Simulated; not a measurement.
# NbH (I4/mmm): phonon inputs changed, part 2 of 2

Wanted: the effect of changed and faulty phonon settings on NbH (I4/mmm).

DFT PBEsol, scalar-relativistic, plane waves, norm-conserving pseudopotentials.

So far, highest frequency on the path or at a solved wavevector (cm⁻¹): step 3 (phonons on a q mesh) 1686.

## 5. Test: Gaussian smearing 0.3 eV

The change under test: Gaussian smearing 0.3 eV. Smearing changes how the states near the Fermi level or the gap screen a displacement.

Contents of input.yaml:

```yaml
crystal:
  lattice:
    - [-1.5831013608, 1.5831013608, 1.9651695099]
    - [1.5831013608, -1.5831013608, 1.9651695099]
    - [1.5831013608, 1.5831013608, -1.9651695099]
  atoms:
    - { symbol: Nb, position: [0.0, 0.0, 0.0] }
    - { symbol: H, position: [0.5, 0.5, 0.0] }
kpoints:
  mp_grid: { grid: [16, 16, 16] }
hamiltonian:
  xc: pbesol
  pseudopotentials: { kind: nc }
scf:
  occupations: { method: gaussian, width: 0.3 }
output:
  eigenvalues: true
phonons:
  method: dfpt
  qmesh: [2, 2, 2]
  temperatures: { t_max: 1000, t_step: 50 }
  qpath:
    path:
      - [[0.0, 0.0, 0.0], [0.0, 0.0, 0.5], [0.25, 0.25, 0.25], [0.0, 0.5, 0.0], [0.0, 0.0, 0.0], [0.5, 0.5, -0.5], [0.41223981, 0.58776019, -0.41223981]]
      - [[-0.41223981, 0.41223981, 0.41223981], [0.0, 0.0, 0.0]]
      - [[0.0, 0.0, 0.5], [-0.32447961, 0.32447961, 0.5]]
      - [[0.5, 0.5, -0.32447961], [0.5, 0.5, -0.5]]
    npoints: 10
```

Started as:

```
dft run input.yaml --threads 4 --pin off --max-ram 7168MiB --backend cpu --events-out ev --progress --plain --runs-dir out
```

Numbers of over 12 decimals in the logs are rounded to 6 here.

What it wrote:

```text
[...]
Crystal: 2 atoms, lattice volume = 19.701 Å³
Basis set: ecut = 1115.666836 eV, 1659 PW (Γ), exchange–correlation on 72×72×72 points (8 copies of the dense FFT grid, shifted against one another)
Bands: 11, of which v1, the nominal top of the filled ones, is band 7 counted from 1 (6 counted from 0)
Symmetry: 16 space group operations
k-points: 349 of 4096
[...]
SCF iter   1: F=—  HF=-1710.888658 eV  |F-HF|=—  |Δ(HF+E_count)|=         —  Δρ=1.00e-1  dr2=2.22e0  ethr=3.10e-3  ⟨swp⟩=5.9  Hψ=26365  notcnv=0
[...]
SCF iter   8: F=-1710.022280 eV  HF=-1710.022280 eV  |F-HF|=0.00e0  |Δ(HF+E_count)|=  2.80e-11  Δρ=1.26e-7  dr2=8.08e-13  ethr=1.00e-12  ⟨swp⟩=9.5  Hψ=25857  notcnv=0
SCF 1 converged in 8 iterations: F = -1710.022280 eV  dr2 = 8.08e-13
[...]
SCF iter   2: F=-1710.022280 eV  HF=-1710.022280 eV  |F-HF|=2.27e-13  |Δ(HF+E_count)|=   4.20e-7  Δρ=9.03e-8  dr2=4.65e-13  ethr=1.00e-12  ⟨swp⟩=8.4  Hψ=19920  notcnv=0
SCF 2 converged in 2 iterations: F = -1710.022280 eV  dr2 = 4.65e-13
[...]
SCF converged after 8 iterations
Free energy (F): -1710.022280 eV
[...]
Internal energy: -1709.977615 eV  (E = F + TS)
E sigma→0 (E₀):  -1709.999947 eV
Entropy (-TS):   -0.044666 eV (-22.333 meV/atom)
Fermi energy:    17.736671 eV
[...]
--- Band table (eV; the first three rows and the last of 349) ---
  k-point 0: bands = [... 3 lower, -12.7322, 7.9909, 17.0317, 17.0317, 18.3987, 18.7708, 19.7172, 27.9873]
  k-point 1: bands = [... 3 lower, -12.7397, 8.1327, 16.8862, 17.1682, 18.4635, 18.6108, 19.6038, 27.5425]
  k-point 2: bands = [... 3 lower, -12.7610, 8.5206, 16.5014, 17.5724, 18.0065, 18.6607, 19.5898, 27.1343]
  k-point 348: bands = [... 3 lower, -13.2692, 9.3638, 13.9258, 21.5882, 21.6474, 22.3292, 22.3292, 25.6920]
[...]
ASR residual: 2.533e-4 → 0.000e0 eV/Å²; symmetrization residual: 7.055e-7 eV/Å²
  ASR residual per site (eV/Å²): 2.53e-4 2.78e-5
  Γ frequencies (cm⁻¹): 0.00 0.00 0.00 262.15 262.15 1605.36
--- Phonons (arbitrary-q DFPT): 4 irreducible q on the 2×2×2 mesh ---
[...]
interpolated dispersion: 94 rows × 6 modes
[...]
```

The job ended after 6.2 min (4 threads of Arm Neoverse N1, shared host; peak memory 2.2 GiB; 24 min of CPU time).

This step gave:

```
sum-rule residual before enforcement                    : 2.53e-4 eV/Å²
lowest frequency on the path                            : -129.9 cm⁻¹
highest frequency on the path or at a solved wavevector : 1682 cm⁻¹
highest optical mode at the zone centre (no LO-TO term) : 1605 cm⁻¹
lowest optical zone-centre mode                         : 262.1 cm⁻¹
lowest mode on the q mesh (acoustic modes at Γ apart)   : -129.9 cm⁻¹
```

Frequencies (cm⁻¹) solved at each irreducible wavevector; negative means imaginary. Frequencies by wavevector, by row:

| q in reciprocal lattice units | star | mode 1 | mode 2 | mode 3 | mode 4 | mode 5 | mode 6 |
| --- | --- | --- | --- | --- | --- | --- | --- |
| 0 0 0 | 1 | 0 | 0 | 0 | 262.1 | 262.1 | 1605 |
| 0 0 -0.5 | 2 | 124.5 | 154.5 | 242.4 | 330.2 | 384.3 | 1628 |
| 0 -0.5 0 | 4 | -129.9 | 133.4 | 145.4 | 194.8 | 263.1 | 1676 |
| -0.5 -0.5 -0.5 | 1 | 177.2 | 177.2 | 183.9 | 376.8 | 376.8 | 1627 |

Patterns of degenerate modes are one choice out of their space. The modes at Γ (shares of kinetic energy by element, %):

| mode | frequency (cm⁻¹) | symmetry | Nb % | H % |
| --- | --- | --- | --- | --- |
| 1 | 0.0 | acoustic | 99 | 1 |
| 2 | 0.0 | acoustic | 99 | 1 |
| 3 | 0.0 | acoustic | 99 | 1 |
| 4 | 262.1 | Eu | 1 | 99 |
| 5 | 262.1 | Eu | 1 | 99 |
| 6 | 1605.4 | A2u | 1 | 99 |

With Gaussian smearing 0.3 eV the modes on the same q mesh, paired by rank, move by up to 9.3 cm⁻¹.

## 6. Test: SCF threshold 1e-07 eV

The change under test: SCF threshold 1e-07 eV. Left out, the threshold of a response run is 1e-10 eV or tighter, since second derivatives need a tighter ground state than energies do; the typed value is looser.

Changes to input.yaml since step 5:

```diff
@@ -14,3 +14,4 @@
 scf:
-  occupations: { method: gaussian, width: 0.3 }
+  occupations: { method: methfessel_paxton, width: 0.15 }
+  convergence: { dr2_threshold: 1.0e-07 }
 output:
```

What it wrote:

```text
[...]
Crystal: 2 atoms, lattice volume = 19.701 Å³
Basis set: ecut = 1115.666836 eV, 1659 PW (Γ), exchange–correlation on 72×72×72 points (8 copies of the dense FFT grid, shifted against one another)
Bands: 11, of which v1, the nominal top of the filled ones, is band 7 counted from 1 (6 counted from 0)
Symmetry: 16 space group operations
k-points: 349 of 4096
[...]
SCF iter   1: F=—  HF=-1710.868605 eV  |F-HF|=—  |Δ(HF+E_count)|=         —  Δρ=1.01e-1  dr2=2.23e0  ethr=3.10e-3  ⟨swp⟩=5.9  Hψ=27027  notcnv=0
[...]
SCF iter   6: F=-1709.999129 eV  HF=-1709.999129 eV  |F-HF|=3.79e-8  |Δ(HF+E_count)|=   9.44e-8  S|Δr|=    0.00e0  Δρ=2.22e-5  dr2=5.59e-8  ethr=7.14e-10  ⟨swp⟩=14.1  Hψ=35345  notcnv=0
SCF 1 converged in 6 iterations: F = -1709.999129 eV  dr2 = 5.59e-8
[...]
SCF iter   2: F=-1709.999129 eV  HF=-1709.999129 eV  |F-HF|=7.03e-10  |Δ(HF+E_count)|=   4.48e-8  S|Δr|=    0.00e0  Δρ=6.84e-6  dr2=4.09e-9  ethr=4.00e-10  ⟨swp⟩=5.8  Hψ=14696  notcnv=0
SCF 2 converged in 2 iterations: F = -1709.999129 eV  dr2 = 4.09e-9
[...]
SCF converged after 6 iterations
[...]
Free energy (F): -1709.999129 eV
[...]
Internal energy: -1709.998293 eV  (E = F + TS)
E sigma→0 (E₀):  -1709.998920 eV
Entropy (-TS):   -0.000837 eV (-0.418 meV/atom)
Fermi energy:    17.762739 eV
[...]
--- Band table (eV; the first three rows and the last of 349) ---
  k-point 0: bands = [... 3 lower, -12.7405, 7.9899, 17.0290, 17.0290, 18.3945, 18.7658, 19.7124, 27.9853]
  k-point 1: bands = [... 3 lower, -12.7480, 8.1316, 16.8836, 17.1655, 18.4593, 18.6059, 19.5991, 27.5404]
  k-point 2: bands = [... 3 lower, -12.7692, 8.5194, 16.4991, 17.5696, 18.0023, 18.6565, 19.5850, 27.1317]
  k-point 348: bands = [... 3 lower, -13.2772, 9.3613, 13.9241, 21.5884, 21.6409, 22.3245, 22.3245, 25.6910]
[...]
ASR residual: 4.939e-2 → 0.000e0 eV/Å²; symmetrization residual: 6.847e-8 eV/Å²
  ASR residual per site (eV/Å²): 4.94e-2 7.06e-3
  Γ frequencies (cm⁻¹): 0.00 0.00 0.00 259.20 259.20 1606.78
--- Phonons (arbitrary-q DFPT): 4 irreducible q on the 2×2×2 mesh ---
[...]
interpolated dispersion: 94 rows × 6 modes
[...]
```

The job ended after 8.9 min (4 threads; peak memory 2.1 GiB).

Numbers from this step:

```
sum-rule residual before enforcement                    : 0.04939 eV/Å²
lowest frequency on the path                            : -126.5 cm⁻¹
highest frequency on the path or at a solved wavevector : 1686 cm⁻¹
highest optical mode at the zone centre (no LO-TO term) : 1607 cm⁻¹
lowest optical zone-centre mode                         : 259.2 cm⁻¹
lowest mode on the q mesh (acoustic modes at Γ apart)   : -126.5 cm⁻¹
```

Frequencies (cm⁻¹) solved at each irreducible wavevector; negative means imaginary. Frequencies by wavevector, by row:

| q in reciprocal lattice units | star | mode 1 | mode 2 | mode 3 | mode 4 | mode 5 | mode 6 |
| --- | --- | --- | --- | --- | --- | --- | --- |
| 0 0 0 | 1 | 0 | 0 | 0 | 259.2 | 259.2 | 1607 |
| 0 0 -0.5 | 2 | 116.5 | 154.1 | 240.9 | 326.8 | 384.1 | 1631 |
| 0 -0.5 0 | 4 | -126.5 | 127.3 | 144.7 | 201.9 | 265.6 | 1679 |
| -0.5 -0.5 -0.5 | 1 | 167.8 | 175.6 | 175.6 | 374 | 374 | 1628 |

Patterns of degenerate modes are one choice out of their space. Modes at Γ, with each element's share of the kinetic energy:

| mode | frequency (cm⁻¹) | symmetry | Nb % | H % |
| --- | --- | --- | --- | --- |
| 1 | 0.0 | acoustic | 99 | 1 |
| 2 | 0.0 | acoustic | 99 | 1 |
| 3 | 0.0 | acoustic | 99 | 1 |
| 4 | 259.2 | Eu | 1 | 99 |
| 5 | 259.2 | Eu | 1 | 99 |
| 6 | 1606.8 | A2u | 1 | 99 |

With SCF threshold 1e-07 eV the modes on the same q mesh, paired by rank, move by up to 0.1 cm⁻¹.

## 7. Test: a typed displacement of 0.002 Å

The change under test: a typed displacement of 0.002 Å. A short step drowns in force noise and a long one picks up anharmonic terms. Against the base run the input also has finite displacements, to which this key belongs, in place of linear response, in a 2×2×2 supercell.

Changes to input.yaml since step 6:

```diff
@@ -15,3 +15,2 @@
   occupations: { method: methfessel_paxton, width: 0.15 }
-  convergence: { dr2_threshold: 1.0e-07 }
 output:
@@ -19,4 +18,4 @@
 phonons:
-  method: dfpt
-  qmesh: [2, 2, 2]
+  method: fd
+  supercell: [2, 2, 2]
   temperatures: { t_max: 1000, t_step: 50 }
@@ -29 +28,2 @@
     npoints: 10
+  amplitude: 0.002
```

What it wrote:

```text
[...]
Crystal: 16 atoms, lattice volume = 157.604 Å³
Basis set: ecut = 1115.666836 eV, 13389 PW (Γ), exchange–correlation on 144×144×144 points (8 copies of the dense FFT grid, shifted against one another)
Bands: 75, of which v1, the nominal top of the filled ones, is band 56 counted from 1 (55 counted from 0)
Symmetry: 128 space group operations
k-points: 59 of 512
[...]
SCF iter   1: F=—  HF=-13679.993036 eV  |F-HF|=—  |Δ(HF+E_count)|=         —  Δρ=2.06e-7  dr2=1.13e-11  ethr=1.00e-12  ⟨swp⟩=3.6  Hψ=11386  notcnv=0
[...]
SCF iter   2: F=-13679.993036 eV  HF=-13679.993036 eV  |F-HF|=1.82e-12  |Δ(HF+E_count)|=  7.28e-12  S|Δr|=    0.00e0  Δρ=1.10e-7  dr2=3.54e-12  ethr=1.00e-12  ⟨swp⟩=4.0  Hψ=12040  notcnv=0
SCF 1 converged in 2 iterations: F = -13679.993036 eV  dr2 = 3.54e-12
Crystal: 2 atoms, lattice volume = 19.701 Å³
Basis set: ecut = 1115.666836 eV, 1659 PW (Γ), exchange–correlation on 72×72×72 points (8 copies of the dense FFT grid, shifted against one another)
Bands: 11, of which v1, the nominal top of the filled ones, is band 7 counted from 1 (6 counted from 0)
Symmetry: 16 space group operations
k-points: 349 of 4096
[...]
SCF iter   2: F=-1709.999129 eV  HF=-1709.999129 eV  |F-HF|=0.00e0  |Δ(HF+E_count)|=   1.54e-7  S|Δr|=    0.00e0  Δρ=7.38e-8  dr2=3.57e-13  ethr=1.00e-12  ⟨swp⟩=7.1  Hψ=17534  notcnv=0
SCF 2 converged in 2 iterations: F = -1709.999129 eV  dr2 = 3.57e-13
[...]
Symmetry: 2 space group operations
k-points: 150 of 512 (time reversal used)
[...]
SCF iter   9: F=-13679.993012 eV  HF=-13679.993012 eV  |F-HF|=3.64e-12  |Δ(HF+E_count)|=  3.64e-12  S|Δr|=    0.00e0  Δρ=1.71e-8  dr2=4.59e-13  ethr=1.00e-12  ⟨swp⟩=6.8  Hψ=54555  notcnv=0
SCF 3 converged in 9 iterations: F = -13679.993012 eV  dr2 = 4.59e-13
[...]
SCF iter   8: F=-13679.993029 eV  HF=-13679.993029 eV  |F-HF|=1.82e-12  |Δ(HF+E_count)|=  7.28e-12  S|Δr|=    0.00e0  Δρ=7.65e-9  dr2=1.27e-13  ethr=1.00e-12  ⟨swp⟩=5.9  Hψ=46579  notcnv=0
SCF 4 converged in 8 iterations: F = -13679.993029 eV  dr2 = 1.27e-13
SCF converged after 2 iterations
[...]
Free energy (F): -13679.993036 eV
[...]
Internal energy: -13679.986341 eV  (E = F + TS)
E sigma→0 (E₀):  -13679.991362 eV
Entropy (-TS):   -0.006695 eV (-0.418 meV/atom)
Fermi energy:    17.762815 eV
[...]
--- Band table (eV; the first three rows and the last of 59) ---
  k-point 0: bands = [... 52 lower, 17.0291, 17.6183, 17.6183, 17.6183, 17.6183, 18.3946, 18.7659, 19.2211, ... 15 higher]
  k-point 1: bands = [... 52 lower, 17.1656, 17.6805, 17.6805, 17.6805, 17.6805, 18.4594, 18.6060, 18.6610, ... 15 higher]
  k-point 2: bands = [... 52 lower, 17.5697, 17.6425, 17.8421, 17.8439, 17.8439, 17.8439, 17.8439, 18.0024, ... 15 higher]
  k-point 58: bands = [... 52 lower, 16.6018, 16.6018, 17.8297, 17.8297, 17.8297, 17.8297, 18.1218, 18.1218, ... 15 higher]
--- Phonons: 2 displaced members + reference (amplitude 0.002 Å, Σ member SCF iterations 17) ---
  symmetry images taken by strict's conditions (phonons.symmetry_images: auto; settled by no image being taken that strict refuses)
  ASR residual: 8.213e-5 → 0.000e0 eV/Å²; symmetrization residual: 1.471e-5 eV/Å²
  largest component of a force at the reference: 5.6e-29 eV/Å
  ASR residual per site (eV/Å²): 3.94e-5 8.21e-5
  Γ frequencies (cm⁻¹): 0.00 0.00 0.00 259.12 259.12 1606.76
[...]
```

The job ended after 11 min (4 threads; peak memory 4.7 GiB; 45 min of CPU time).

Numbers from this step:

```
atoms in the supercell               : 16
sum-rule residual before enforcement : 8.21e-5 eV/Å²
lowest frequency on the path         : -126.6 cm⁻¹
lowest optical zone-centre mode      : 259.1 cm⁻¹
```

Patterns of degenerate modes are one choice out of their space. The modes at Γ (shares of kinetic energy by element, %):

| mode | frequency (cm⁻¹) | symmetry | Nb % | H % |
| --- | --- | --- | --- | --- |
| 1 | 0.0 | acoustic | 99 | 1 |
| 2 | 0.0 | acoustic | 99 | 1 |
| 3 | 0.0 | acoustic | 99 | 1 |
| 4 | 259.1 | Eu | 1 | 99 |
| 5 | 259.1 | Eu | 1 | 99 |
| 6 | 1606.8 | A2u | 1 | 99 |

With finite displacements and a typed displacement of 0.002 Å in place of linear response, the modes at Γ move by less than 0.1 cm⁻¹.

## 8. Outcome

| Property | Result |
| --- | --- |
| highest optical mode at the zone centre (no LO-TO term), base | 1607 cm⁻¹ |
| lowest optical zone-centre mode, base | 259 cm⁻¹ |
| highest optical mode at the zone centre (no LO-TO term), Gaussian smearing 0.3 eV | 1605 cm⁻¹ |
| lowest optical zone-centre mode, Gaussian smearing 0.3 eV | 262 cm⁻¹ |
| highest optical mode at the zone centre (no LO-TO term), SCF threshold 1e-07 eV | 1607 cm⁻¹ |
| lowest optical zone-centre mode, SCF threshold 1e-07 eV | 259 cm⁻¹ |
| highest optical mode at the zone centre (no LO-TO term), a typed displacement of 0.002 Å | 1607 cm⁻¹ |
| lowest optical zone-centre mode, a typed displacement of 0.002 Å | 259 cm⁻¹ |

In words: Of the tests that ran, the largest move (488.5 cm⁻¹) comes with a larger cell. With a larger cell the modes on the same q mesh, paired by rank, move by up to 488.5 cm⁻¹, and the result is not to be trusted. With Gaussian smearing 0.3 eV the modes on the same q mesh, paired by rank, move by up to 9.3 cm⁻¹. With SCF threshold 1e-07 eV the modes on the same q mesh, paired by rank, move by up to 0.1 cm⁻¹. With finite displacements and a typed displacement of 0.002 Å in place of linear response, the modes at Γ move by less than 0.1 cm⁻¹. The base run itself has imaginary modes: it ran to its end, but the structure is not a minimum. The q mesh stands for a supercell only 6.0 Å across, so branches between the solved wavevectors are rough. With no gap, or one that is small against the smearing, the frequencies hang on the k mesh and the smearing, most of all near Kohn anomalies. These are harmonic frequencies at zero temperature: anharmonic shifts, linewidths and thermal expansion are left out.

[Logs are printed without paths, hosts, clocks, repeated set-up lines and the standing remarks that a program may print on its own settings, such as how far it seeks lower states.]

[Hosts, paths, dates, database ids (printed as entryN), source tags and the programs' standing remarks are cut or masked in the printed files.]
